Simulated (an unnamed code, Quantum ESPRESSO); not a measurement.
**BaSi2 (P6/mmm): from the cell to the phonon bands**

How does BaSi2 (P6/mmm) vibrate, and is this structure a minimum?

Calculated with Quantum ESPRESSO 7.5; DFT LDA, scalar-relativistic, plane waves, PseudoDojo norm-conserving pseudopotentials.

Most raw output is cut from this account.

### Step 1. Starting point

It takes space group P6/mmm (No. 191, hexagonal). The conventional cell has a = 4.390 Å, b = 4.390 Å, c = 4.830 Å, α = 90.00°, β = 90.00°, γ = 120.00°. Nearest to Ba lie 12 Si at 3.50 Å. Nearest to Si lie 3 Si at 2.53 Å and 6 Ba at 3.50 Å. Farther neighbours are not listed.

### Step 2. A first look

Before anything dear is run, a loose run with smearing shows whether this is a metal and how far the cell is from rest.

File probe.in:

```
 &control
    calculation='scf',
    prefix='x',
    outdir='./tmp',
    pseudo_dir='./pseudo',
    tprnfor=.true.,
    tstress=.true.,
    verbosity='high',
 /
 &system
    ibrav=4,
    celldm(1)=8.29589769,
    celldm(3)=1.10022779,
    nat=3,
    ntyp=2,
    ecutwfc=43.0,
    occupations='smearing',
    smearing='gaussian',
    degauss=0.01,
 /
 &electrons
    conv_thr=1.0d-07,
    mixing_beta=0.7,
    electron_maxstep=100,
 /
ATOMIC_SPECIES
 Ba    137.3270  Ba.upf
 Si     28.0850  Si.upf
ATOMIC_POSITIONS crystal
 Ba     0.000000000   0.000000000   0.000000000
 Si     0.333333330   0.666666670   0.500000000
 Si     0.666666670   0.333333330   0.500000000
K_POINTS automatic
 6 6 4 0 0 0
```

Run with:

```bash
$ OMP_NUM_THREADS=1 mpirun -n 8 pw.x -nk 8 -in probe.in > probe.out
```

This step gave:

| Property | Result |
| --- | --- |
| volume per atom | 26.87 Å³ |
| pressure | -5.039 GPa |
| gap on the k-mesh | 0 eV |

No gap opens on this mesh, so smearing is kept; the start stands at -5.0 GPa.

### Step 3. Relaxation

Frequencies change by per cents with a per cent of volume, so the structure is first brought to rest at this level of theory.

File relax.in:

```
 &control
    calculation='vc-relax',
    prefix='x',
    outdir='./tmp',
    pseudo_dir='./pseudo',
    tprnfor=.true.,
    tstress=.true.,
    forc_conv_thr=2.0d-05,
    etot_conv_thr=1.0d-07,
    nstep=40,
 /
 &system
    ibrav=4,
    celldm(1)=8.29589769,
    celldm(3)=1.10022779,
    nat=3,
    ntyp=2,
    ecutwfc=43.0,
    occupations='smearing',
    smearing='mv',
    degauss=0.02,
 /
 &electrons
    conv_thr=1.0d-11,
    mixing_beta=0.7,
    electron_maxstep=100,
 /
 &ions
 /
 &cell
    press_conv_thr=0.1,
 /
ATOMIC_SPECIES
 Ba    137.3270  Ba.upf
 Si     28.0850  Si.upf
ATOMIC_POSITIONS crystal
 Ba     0.000000000   0.000000000   0.000000000
 Si     0.333333330   0.666666670   0.500000000
 Si     0.666666670   0.333333330   0.500000000
K_POINTS automatic
 9 9 6 0 0 0
```

Run with:

```bash
$ OMP_NUM_THREADS=1 mpirun -n 8 pw.x -nk 8 -in relax.in > relax.out
```

The steps of the relaxation:

```tsv
step	energy less that of the first step (eV)	largest force (eV/Å)	pressure (GPa)	volume (Å³)
1	0.0000	0.0000	-5.31	80.61
2	-0.0770	0.0000	-4.37	78.45
3	-0.1627	0.0000	-2.71	75.37
4	-0.2261	0.0000	-0.03	71.11
5	-0.2357	0.0000	1.02	69.78
6	-0.2435	0.0000	1.27	69.50
7	-0.2525	0.0000	1.03	69.78
8	-0.2588	0.0000	0.19	70.75
9	-0.2590	0.0000	0.01	70.94
10	-0.2590	0.0000	0.00	70.96
11	-0.2588	0.0000	0.00	70.96
```

```tsv
conventional cell, symmetrised	before	after	change
a (Å)	4.390	4.066	-7.4 %
b (Å)	4.390	4.066	-7.4 %
c (Å)	4.830	4.957	+2.6 %
volume (Å³/atom)	26.87	23.65	-12.0 %
```

The relaxed structure:

```xyz
3
Lattice="4.0657 0.0000 0.0000 -2.0328 3.5210 0.0000 0.0000 0.0000 4.9566" Properties=species:S:1:pos:R:3 pbc="T T T"
Ba    0.0000    0.0000    0.0000
Si    0.0000    2.3473    2.4783
Si    2.0328    1.1737    2.4783
```

The last row of the table of steps is pw.x's closing run on a basis chosen anew for the final cell, so its energy can jump.

Read from the output:

| Property | Result |
| --- | --- |
| volume per atom | 23.65 Å³ |
| pressure | -0.002333 GPa |

The volume changes by -12.0 % from the cell with which this run began.

### Step 4. Self-consistent run for the response

The response is built on this ground state, so it is converged far tighter than an energy would need. Smearing stays on, as the first look found no gap above 0.3 eV.

File scf.in:

```
 &control
    calculation='scf',
    prefix='x',
    outdir='./tmp',
    pseudo_dir='./pseudo',
    tprnfor=.true.,
    tstress=.true.,
 /
 &system
    ibrav=4,
    celldm(1)=7.68305725,
    celldm(3)=1.21913746,
    nat=3,
    ntyp=2,
    ecutwfc=43.0,
    occupations='smearing',
    smearing='mv',
    degauss=0.02,
 /
 &electrons
    conv_thr=1.0d-12,
    mixing_beta=0.7,
    electron_maxstep=100,
 /
ATOMIC_SPECIES
 Ba    137.3270  Ba.upf
 Si     28.0850  Si.upf
ATOMIC_POSITIONS crystal
 Ba     0.000000000   0.000000000   0.000000000
 Si     0.333333333   0.666666667   0.500000000
 Si     0.666666667   0.333333333   0.500000000
K_POINTS automatic
 10 10 6 0 0 0
```

Run with:

```bash
$ OMP_NUM_THREADS=1 mpirun -n 8 pw.x -nk 8 -in scf.in > scf.out
```

This step gave:

| Quantity | Value |
| --- | --- |
| pressure | 0.027 GPa |

The cell stands at 0.027 GPa, close enough for phonons.

### Step 5. Levels on a dense mesh

The coupling is a sum over pairs of states at the Fermi level and needs a much denser mesh than the density does.

scf_fit.in, as its differences from scf.in of step 4:

```diff
@@ -18,5 +18,6 @@
     degauss=0.02,
+    la2F=.true.,
  /
  &electrons
-    conv_thr=1.0d-12,
+    conv_thr=1.0d-10,
     mixing_beta=0.7,
@@ -32,2 +33,2 @@
 K_POINTS automatic
- 10 10 6 0 0 0
+ 20 20 12 0 0 0
```

Run with:

```bash
$ OMP_NUM_THREADS=1 mpirun -n 8 pw.x -nk 8 -in scf_fit.in > scf_fit.out
```

This step gave:

* pressure: 0.1153 GPa

### Step 6. Self-consistent run for the response

The run on the dense mesh left its levels for the electron-phonon sums; ph.x needs the ground state on the coarse mesh, so pw.x runs once more in the same folder.

scf.in is that of step 4.

Run with:

```bash
$ OMP_NUM_THREADS=1 mpirun -n 8 pw.x -nk 8 -in scf.in > scf.out
```

This step gave:

```yaml
pressure: 0.027 GPa
```

### Step 7. Linear response on the mesh

Linear response treats each wavevector in the unit cell, with no supercell; the 2×2×2 mesh fixes the range of the force constants to be had. The change of the potential is kept for the electron-phonon matrix elements.

File ph.in:

```
phonons
 &inputph
    prefix='x',
    outdir='./tmp',
    fildyn='x.dyn',
    tr2_ph=1.0d-18,
    alpha_mix(1)=0.4,
    nmix_ph=8,
    ldisp=.true.,
    nq1=2,
    nq2=2,
    nq3=2,
    electron_phonon='interpolated',
    fildvscf='dvscf',
    el_ph_sigma=0.005,
    el_ph_nsigma=10,
 /
```

Run with:

```bash
$ OMP_NUM_THREADS=1 mpirun -n 8 ph.x -nk 8 -in ph.in > ph.out
```

Read from the output:

* largest acoustic frequency at the zone centre before the sum rule: 0.25 cm⁻¹
* highest optical zone-centre mode (no LO-TO term): 442.4 cm⁻¹
* lowest optical zone-centre mode: -92.62 cm⁻¹
* lowest mode on the q mesh (acoustic ones at the zone centre apart): -110.0 cm⁻¹

Frequencies (cm⁻¹) at each irreducible wavevector; negative means imaginary. Frequencies by wavevector:

```tsv
q (fractions)	star	mode 1	mode 2	mode 3	mode 4	mode 5	mode 6	mode 7	mode 8	mode 9
0 0 0	1	-92.62	0.15	0.25	0.25	147	147	191.9	442.4	442.4
0 0 -0.5	1	-110	87.97	87.97	100	124.4	124.4	180.4	439.2	439.2
0 -0.5 0	3	-68.63	93.49	105.2	116.2	130.6	151.5	290.6	341.1	408.7
0 -0.5 -0.5	3	89.34	93.76	99.41	104.3	143.9	149.4	297.2	332	409.3
```

Couplings of single modes at a Gaussian broadening of 0.02 Ry, as ph.x prints them; it sets λ to zero for modes under 20 cm⁻¹. Mode couplings:

```tsv
q (fractions)	mode	frequency (cm⁻¹)	λ	linewidth γ (GHz)
0 0 -0.5	2	87.97	0.0227	1.65
0 0 -0.5	3	87.97	0.0229	1.66
0 0 -0.5	4	100	0.0351	3.29
0 0 -0.5	5	124.4	0.0277	4.01
0 0 -0.5	6	124.4	0.0276	4.01
0 0 -0.5	7	180.4	0.034	10.38
0 0 -0.5	8	439.2	0.0523	94.56
0 0 -0.5	9	439.2	0.0527	95.32
0 -0.5 0	2	93.49	0.0361	2.96
0 -0.5 0	3	105.2	0.0485	5.03
0 -0.5 0	4	116.2	0.0673	8.52
0 -0.5 0	5	130.6	0.214	34.17
0 -0.5 0	6	151.5	0.0101	2.17
0 -0.5 0	7	290.6	0.0997	78.94
0 -0.5 0	8	341.1	0.113	123.3
0 -0.5 0	9	408.7	0.0465	72.77
0 -0.5 -0.5	1	89.34	0.1023	7.65
0 -0.5 -0.5	2	93.76	0.0234	1.93
0 -0.5 -0.5	3	99.41	0.8301	76.88
0 -0.5 -0.5	4	104.3	0.0323	3.3
0 -0.5 -0.5	5	143.9	0.1939	37.6
0 -0.5 -0.5	6	149.4	0.0188	3.93
0 -0.5 -0.5	7	297.2	0.0429	35.49
0 -0.5 -0.5	8	332	0.0509	52.62
0 -0.5 -0.5	9	409.3	0.0503	79
```

Optical modes; normalised displacements of the dynamical-matrix file. Modes at Γ, with each element's share of the kinetic energy (negative means imaginary):

```tsv
mode	frequency (cm⁻¹)	symmetry	Ba %	Si %
1	-92.6	B1g	0	100
2	147.0	E1u	29	71
3	147.0	E1u	29	71
4	191.9	A2u	29	71
5	442.4	E2g	0	100
6	442.4	E2g	0	100
```

Displacements in mode 1 (-92.6 cm⁻¹), the largest set to 1:
```
Ba1  0.00  0.00  0.00
Si2  0.00  0.00  1.00
Si3  0.00  0.00 -1.00
```

Displacements in mode 5 (442.4 cm⁻¹), the largest set to 1:
```
Ba1  0.00  0.00  0.00
Si2  0.00  1.00  0.00
Si3  0.00 -1.00  0.00
```

The acoustic modes at Γ come out as far as 0.2 cm⁻¹ from zero, where they should vanish, a small numerical error. The lowest optical mode is imaginary, 93i cm⁻¹, an instability at this level and on this k mesh.

### Step 8. Force constants in real space

The dynamical matrices of the mesh are Fourier-transformed to force constants in real space.

File q2r.in:

```
 &input
    fildyn='x.dyn',
    zasr='crystal',
    flfrc='x.fc',
    la2F=.true.,
 /
```

Run with:

```bash
$ q2r.x < q2r.in > q2r.out
```

### Step 9. Dispersion

From the force constants any wavevector is cheap; points of the mesh come back as solved, but for the sum rule and, in polar crystals, the LO-TO term at Γ; the rest is interpolation.

File matdyn.in:

```
 &input
    asr='crystal',
    flfrc='x.fc',
    flfrq='x.freq',
    flvec='x.modes',
    q_in_band_form=.true.,
    q_in_cryst_coord=.true.,
 /
12
  0.0000000   0.0000000   0.0000000  12  ! GAMMA
  0.5000000   0.0000000   0.0000000  12  ! M
  0.3333333   0.3333333   0.0000000  12  ! K
  0.0000000   0.0000000   0.0000000  12  ! GAMMA
  0.0000000   0.0000000   0.5000000  12  ! A
  0.5000000   0.0000000   0.5000000  12  ! L
  0.3333333   0.3333333   0.5000000  12  ! H
  0.0000000   0.0000000   0.5000000   1  ! A
  0.5000000   0.0000000   0.5000000  12  ! L
  0.5000000   0.0000000   0.0000000   1  ! M
  0.3333333   0.3333333   0.5000000  12  ! H
  0.3333333   0.3333333   0.0000000   1  ! K
```

Run with:

```bash
$ matdyn.x -in matdyn.in > matdyn.out
```

This step gave:

* lowest frequency on the path: -110.0 cm⁻¹

Matdyn.x, sum rule crystal. Phonon branches along the path, in cm⁻¹:

```tsv
point	branch 1	branch 2	branch 3	branch 4	branch 5	branch 6	branch 7	branch 8	branch 9
Γ	-93	0	0	0	147	147	192	442	442
halfway	-85	62	69	90	146	174	199	409	426
M	-69	94	105	116	131	152	291	341	409
halfway	-38	96	104	115	118	163	293	334	406
K	81	81	102	102	111	175	311	311	403
halfway	-79	68	78	94	150	168	213	398	422
Γ	-93	0	0	0	147	147	192	442	442
halfway	-102	56	56	68	139	139	187	441	441
A	-110	88	88	100	124	124	180	439	439
halfway	-56	91	94	100	136	166	196	407	425
L	89	94	99	104	144	149	297	332	409
halfway	87	89	105	112	141	166	296	328	404
H	87	87	106	130	130	183	310	310	399
halfway	-30	94	94	101	144	163	210	397	420
A	-110	88	88	100	124	124	180	439	439
jump to L	89	94	99	104	144	149	297	332	409
halfway	45	94	96	113	138	150	294	337	409
M	-69	94	105	116	131	152	291	341	409
jump to H	87	87	106	130	130	183	310	310	399
halfway	86	86	108	115	115	179	311	311	401
K	81	81	102	102	111	175	311	311	403
```

Lowest modes at the softest wavevector of the mesh; phase exp(i q.(R + tau)). The modes at q = (0.000, 0.000, 0.500) (shares of kinetic energy by element, %) (negative means imaginary):

```tsv
mode	frequency (cm⁻¹)	Ba %	Si %
1	-110.0	0	100
2	88.0	100	0
3	88.0	100	0
4	100.0	100	0
5	124.4	0	100
6	124.4	0	100
```

Displacements in mode 1 (-110.0 cm⁻¹), the largest set to 1, in the home cell:
```
Ba1  0.00  0.00  0.00
Si2  0.00  0.00 -1.00
Si3  0.00  0.00  1.00
```

Displacements in mode 2 (88.0 cm⁻¹), the largest set to 1, in the home cell:
```
Ba1 0.00 1.00 0.00
Si2 0.00 0.00 0.00
Si3 0.00 0.00 0.00
```

Force constants by pair (phonopy on the run's constants); pairs near half the supercell's span include their periodic images. Pair force constants, by row:

```tsv
atom	neighbour	distance (Å)	third of the trace (eV/Å²)	along the pair's line (eV/Å²)
Ba1	itself	0	5.038	–
Ba1	Si	3.414	-0.2818	-0.6369
Ba1	Ba	4.066	-0.3127	-0.6937
Ba1	Ba	4.957	0.0112	0.2105
Ba1	Si	5.309	-0.1325	-0.1475
Ba1	Ba	6.411	-0.0666	-0.0424
Si2	itself	0	7.176	–
Si2	Si	2.347	-1.816	-5.282
Si2	Ba	3.414	-0.2818	-0.6369
Si2	Si	4.066	0.1232	0.0707
Si2	Si	4.695	-0.0284	-0.0287
Si2	Si	4.957	-0.0656	-0.281
Si2	Ba	5.309	-0.1325	-0.1475
Si2	Si	5.484	0.0188	0.0078
Si2	Si	6.411	0.0292	0.0388
Si3	itself	0	7.176	–
Si3	Si	2.347	-1.816	-5.282
Si3	Ba	3.414	-0.2818	-0.6369
Si3	Si	4.066	0.1232	0.0707
Si3	Si	4.695	-0.0284	-0.0287
Si3	Si	4.957	-0.0656	-0.281
Si3	Ba	5.309	-0.1325	-0.1475
Si3	Si	5.484	0.0188	0.0078
Si3	Si	6.411	0.0292	0.0388
```

Mode patterns, pair constants, displacements and means over the zone were worked out by phonopy from the force constants of q2r.x.

The path dips to 110i cm⁻¹.

### Step 10. Sums over the zone

Sums over the zone need many more wavevectors than were solved, so the interpolation is sampled on a dense mesh.

File matdyn.in:

```
 &input
    asr='crystal',
    flfrc='x.fc',
    dos=.true.,
    fldos='x.dos',
    nk1=13,
    nk2=13,
    nk3=9,
    deltaE=1.0,
    la2F=.true.,
 /
```

Run with:

```bash
$ matdyn.x -in matdyn.in > matdyn.out
```

Read from the output:

```yaml
share_of_modes_beyond_3i_cm_minus1_on_the_dense_interpolated_mesh: 0.0634
```

The phonon density of states has structure finer than the step of the table below, so its rows give means over 10 cm⁻¹, whole bins alone (the curve runs from -110 to 442 cm⁻¹). Peaks (cm⁻¹: height): total 91.5: 0.164, 145.5: 0.0850, 409.5: 0.0680; Ba 91.5: 0.141; Si -91.5: 0.0114, 91.5: 0.0235, 145.5: 0.0718, 160.5: 0.0449, 289.5: 0.0210, 409.5: 0.0679.

Tetrahedra. Phonon density of states against wavenumber; means over each step; values in 1/cm⁻¹/cell:

```tsv
wavenumber (cm⁻¹)	total	Ba	Si
-100	0.00349	0	0.00349
-90	0.00974	7.4e-6	0.00973
-80	0.00907	4.8e-5	0.00903
-70	0.00860	1.4e-4	0.00846
-60	0.00780	2.2e-4	0.00757
-50	0.00542	1.6e-4	0.00526
-40	0.00350	1.2e-4	0.00338
-30	0.00292	1.0e-4	0.00282
-20	0.00279	1.1e-4	0.00268
-10	0.00274	1.2e-4	0.00262
0	0.00270	1.3e-4	0.00257
10	0.00278	2.2e-4	0.00257
20	0.00323	4.9e-4	0.00274
30	0.00467	0.00127	0.00341
40	0.00697	0.00258	0.00439
50	0.0101	0.00457	0.00555
60	0.0148	0.00791	0.00691
70	0.0230	0.0145	0.00851
80	0.0410	0.0311	0.00996
90	0.106	0.0914	0.0143
100	0.0838	0.0774	0.00634
110	0.0432	0.0373	0.00594
120	0.00601	0.00296	0.00304
130	0.0153	0.00303	0.0122
140	0.0452	0.00764	0.0376
150	0.0578	0.00605	0.0517
160	0.0432	0.00399	0.0392
170	0.0300	0.00269	0.0273
180	0.0169	0.00182	0.0150
190	0.00891	0.00129	0.00762
200	0.00467	1.6e-4	0.00451
210	0.00490	7.7e-5	0.00482
220	0.00516	5.3e-5	0.00511
230	0.00551	3.7e-5	0.00547
240	0.00608	2.8e-5	0.00606
250	0.00651	2.0e-5	0.00649
260	0.00730	2.0e-5	0.00728
270	0.00840	2.0e-5	0.00838
280	0.0107	2.1e-5	0.0107
290	0.0150	2.4e-5	0.0150
300	0.00437	5.2e-6	0.00437
310	0	0	0
320	0.00252	4.0e-6	0.00252
330	0.00743	1.2e-5	0.00742
340	0.0144	1.9e-5	0.0144
350	0.0109	1.1e-5	0.0108
360	0.00911	1.0e-5	0.00911
370	0.00838	1.0e-5	0.00837
380	0.00798	1.0e-5	0.00797
390	0.00764	2.0e-6	0.00763
400	0.0190	9.9e-6	0.0190
410	0.0499	2.4e-5	0.0498
420	0.0296	1.0e-5	0.0296
430	0.0229	4.0e-6	0.0229
```

### Step 11. The same in the unnamed code

The same cell goes through another code at the same cutoff. The files are of one family, but the unnamed code's library holds files of its own making for some heavy elements, so those for Ba may differ. Its k mesh is centred on Γ.

This step: DFT LDA, scalar-relativistic, plane waves, norm-conserving pseudopotentials of its library (PseudoDojo's, some remade) (unnamed code).

File input.yaml:

```yaml
crystal:
  lattice:
    - [4.0656988085, 0.0, 0.0]
    - [-2.0328494032, 3.520998453, 0.0]
    - [0.0, 0.0, 4.9566457138]
  atoms:
    - { symbol: Ba, position: [0.0, 0.0, 0.0] }
    - { symbol: Si, position: [0.3333333333, 0.6666666667, 0.5] }
    - { symbol: Si, position: [0.6666666667, 0.3333333333, 0.5] }
kpoints:
  mp_grid: { grid: [10, 10, 6] }
hamiltonian:
  xc: lda
  pseudopotentials: { kind: nc, accuracy: standard }
scf:
  occupations: { method: cold, width: 0.27211 }
output:
  eigenvalues: true
basis:
  ecutwfc: 585.045
phonons:
  method: dfpt
  qmesh: [2, 2, 2]
  temperatures: { t_max: 1000, t_step: 50 }
  qpath:
    path:
      - [[0.0, 0.0, 0.0], [0.5, 0.0, 0.0], [0.33333333, 0.33333333, 0.0], [0.0, 0.0, 0.0], [0.0, 0.0, 0.5], [0.5, 0.0, 0.5], [0.33333333, 0.33333333, 0.5], [0.0, 0.0, 0.5]]
      - [[0.5, 0.0, 0.5], [0.5, 0.0, 0.0]]
      - [[0.33333333, 0.33333333, 0.5], [0.33333333, 0.33333333, 0.0]]
    npoints: 12
  electrical_resistivity: { temperatures: [77, 300], mesh: [20, 20, 12] }
```

Run with:

```bash
$ dft run input.yaml --threads 8 --pin off --max-ram 16384MiB --backend cpu --events-out ev --progress --plain --runs-dir out
```

It took 48 s on 8 threads; peak memory 0.83 GiB.

The run ended with an error: “electrical resistivity: the mode of lowest frequency at the wavevector [0.0000, 0.0000, -0.5000] is imaginary, -114.47 cm⁻¹ (written negative): the force constants describe an unstable lattice”.

The phonons were solved, but the coupling sums need a stable lattice.

### Step 12. What came out

```
space group after relaxation                                       : P6/mmm
volume per atom                                                    : 23.7 Å³
highest optical zone-centre mode (no LO-TO term)                   : 442.4 cm⁻¹
lowest optical zone-centre mode                                    : -92.6 cm⁻¹
q mesh                                                             : 2×2×2
lowest mode on the q mesh (acoustic ones at the zone centre apart) : -110.0 cm⁻¹
imaginary modes on the q mesh                                      : yes
```

**Reading.** BaSi2 (P6/mmm) is unstable: a mode solved on the 2×2×2 mesh is imaginary, 110i cm⁻¹; its spectrum reaches 442 cm⁻¹. At the LDA level the optical modes of BaSi2 (P6/mmm) at the zone centre run from 93i to 442 cm⁻¹, so the structure is a saddle point. The most unstable solved mode lies at q = (0, 0, -0.5), on the zone boundary, so the distortion that it points to doubles the cell. Of the 6 optical modes, 1 is silent, 3 are infrared active alone and 2 are Raman active alone; inversion symmetry keeps the two sets apart. These are harmonic frequencies at zero temperature: anharmonic shifts and linewidths and thermal expansion are left out. Spin-orbit coupling is left out, which can matter for the heavy elements here. In a metal the frequencies hang on the k mesh and the smearing, most of all near Kohn anomalies. The relaxation ran at 43 Ry, under the 57 Ry recommended for these files; the stress of so short a basis can leave the cell about one per cent too small. The unnamed code warns that the cutoff lies 24 % under the one recommended for these files. The λ that matdyn.x prints is not taken as a result: on such q meshes it can be far off, most of all in cells of several atoms. The q mesh stands for a supercell only 8.1 Å across, so branches between the solved wavevectors are rough.

[Host names and launcher messages were left out of these logs when they were recorded.]

[Logs are printed without paths, hosts, clocks, repeated set-up lines and the standing remarks that a program may print on its own settings, such as how far it seeks lower states.]

[Hosts, paths, dates, database ids (printed as entryN), source tags and the programs' standing remarks are cut or masked in the printed files.]
